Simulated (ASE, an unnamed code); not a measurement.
# Settings and their price: InAgP2S6(010) slab (80 atoms)

The cell holds 80 atoms: 8 In, 8 Ag, 16 P and 48 S. Its edges and angles: a = 12.364 Å, b = 12.957 Å, c = 23.175 Å, α = 90.0°, β = 90.0°, γ = 90.0°. It derives from InAgP2S6 (P-31c, COD entry). P-31c (COD entry) InAgP2S6 (cell 6.182, 6.182, 12.96, 90, 90, 120), (010) slab of 2 repeat layers, 2 x 1 surface cells, 14 Å of vacuum; atoms within 3.21 Å of the bottom held; every coordinate displaced by a Gaussian of 0.05 Å. Vacuum lies along c.

Geometry: as built.

Reference run: Kohn-Sham DFT, PBE, PAW (set soft_2), plane waves (unnamed code), cutoff 420 eV, Γ point, fermi-dirac smearing of 0.025 eV.

```
r.m.s. force component                           : 0.8127 eV/Å
spacing of highest filled and lowest empty level : 0.0164 eV
SCF cycles                                       : 22
time                                             : 40 s on 8 threads of Arm Neoverse V2, shared host
```

Variants, in no order:
A. own harder PAW set (710 eV)
B. spin polarised
C. isolated slab (cell lengthened by the program)
D. cutoff 200 eV
E. cutoff 500 eV

**Question.** Rank the variants by how far their forces lie from the reference's, least first.

E, A, C, B, D.

```csv
variant,"Δ force, r.m.s. (meV/Å)",share of r.m.s. force (%)
E. cutoff 500 eV,0.258,0.0318
A. own harder PAW set (710 eV),2.00,0.247
C. isolated slab (cell lengthened by the program),3.32,0.408
B. spin polarised,37.3,4.59
D. cutoff 200 eV,103,12.6
```

The slab bears a dipole and has periodic images along its normal, so a spurious field crosses the vacuum.

[Logs are printed without paths, hosts, clocks, repeated set-up lines and the standing remarks that a program may print on its own settings, such as how far it seeks lower states.]

[Hosts, paths, dates, database ids (printed as entryN), source tags and the programs' standing remarks are cut or masked in the printed files.]
